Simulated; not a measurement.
In doubt: masses and optical values from hybrid runs of this build are listed as unsure (in some of the runs), which bears on the screening that GW takes from such a start.

System: BiTeI (P3m1).

```
Bi Te I
1.0
     4.33910    0.00000    0.00000
    -2.16955    3.75777    0.00000
     0.00000    0.00000    6.85400
Bi Te I
1 1 1
Direct
  0.00000 0.00000 0.92104
  0.66667 0.33333 0.67494
  0.33333 0.66667 0.22332
```

Geometry: measured lattice cell, ions relaxed with LDA; the structure entry is the Materials Project's. The runs that relaxed it are not among those shown. Spin-orbit coupling is left out unless a run names it.

Gaps computed with an electronic-structure code without a self-energy: HSE06 1.65 eV and PBE0 2.21 eV.

What gap should G0W0 on HSE06 give (6×6×2 mesh, 333 empty bands, screening to 120 eV, PAW set soft_1 files)?

About 1.82 eV: on its mesh the run moves the gap from 1.66 eV by +0.17 eV, and the mesh misses the edges by 0.01 eV. Among the scalar-relativistic levels given, HSE06 is nearest (−0.17 eV). Bands and cutoff are finite, so the gap is not at the basis limit. The miss can reach some tenths of an eV and take either sign; the mesh is an error of its own. The 6×6×2 mesh is coarse for this cell (its supercell is 14 Å along the shortest edge). The RPA ε∞ on it, from the HSE06 start, is 6.92 and 9.98; such meshes misread the long-range screening, most where the gap is narrow. Where an edge is built on 6p states of lead, bismuth or thallium, scalar-relativistic gaps usually stand too wide, by a few tenths to over one eV. The many-body steps are scalar-relativistic: spin-orbit coupling is not in them.

Run times and hardware (BiTeI, 3 atoms, k-mesh 6×6×2, cutoff 420 eV), all on 1 × NVIDIA H100 80GB HBM3 (shared by up to 6 runs) with 3 threads of AMD EPYC 7R13 (Zen 3), shared host:

| run | level | empty bands | screening cutoff | frequencies | wall time |
| --- | --- | --- | --- | --- | --- |
| SCF and bands | HSE06 | – | – | – | 22 s |
| G0W0 | HSE06 | 333 | 120 eV | contour deformation | 53 s |
| SCF and bands | PBE0 | – | – | – | 22 s |

[Paths, hosts, dates, memory and timing lines, banners, echoed tables and standing remarks are left out of the program output.]

[Logs are printed without paths, hosts, clocks, repeated set-up lines and the standing remarks that a program may print on its own settings, such as how far it seeks lower states.]

[Runs of the session that timed out or met a known fault of the program may be left out.]

[Cells called generated may have been cut or substituted from an entry of the Crystallography Open Database or the Materials Project.]

[Hosts, paths, dates, database ids (printed as entryN), source tags and the programs' standing remarks are cut or masked in the printed files.]
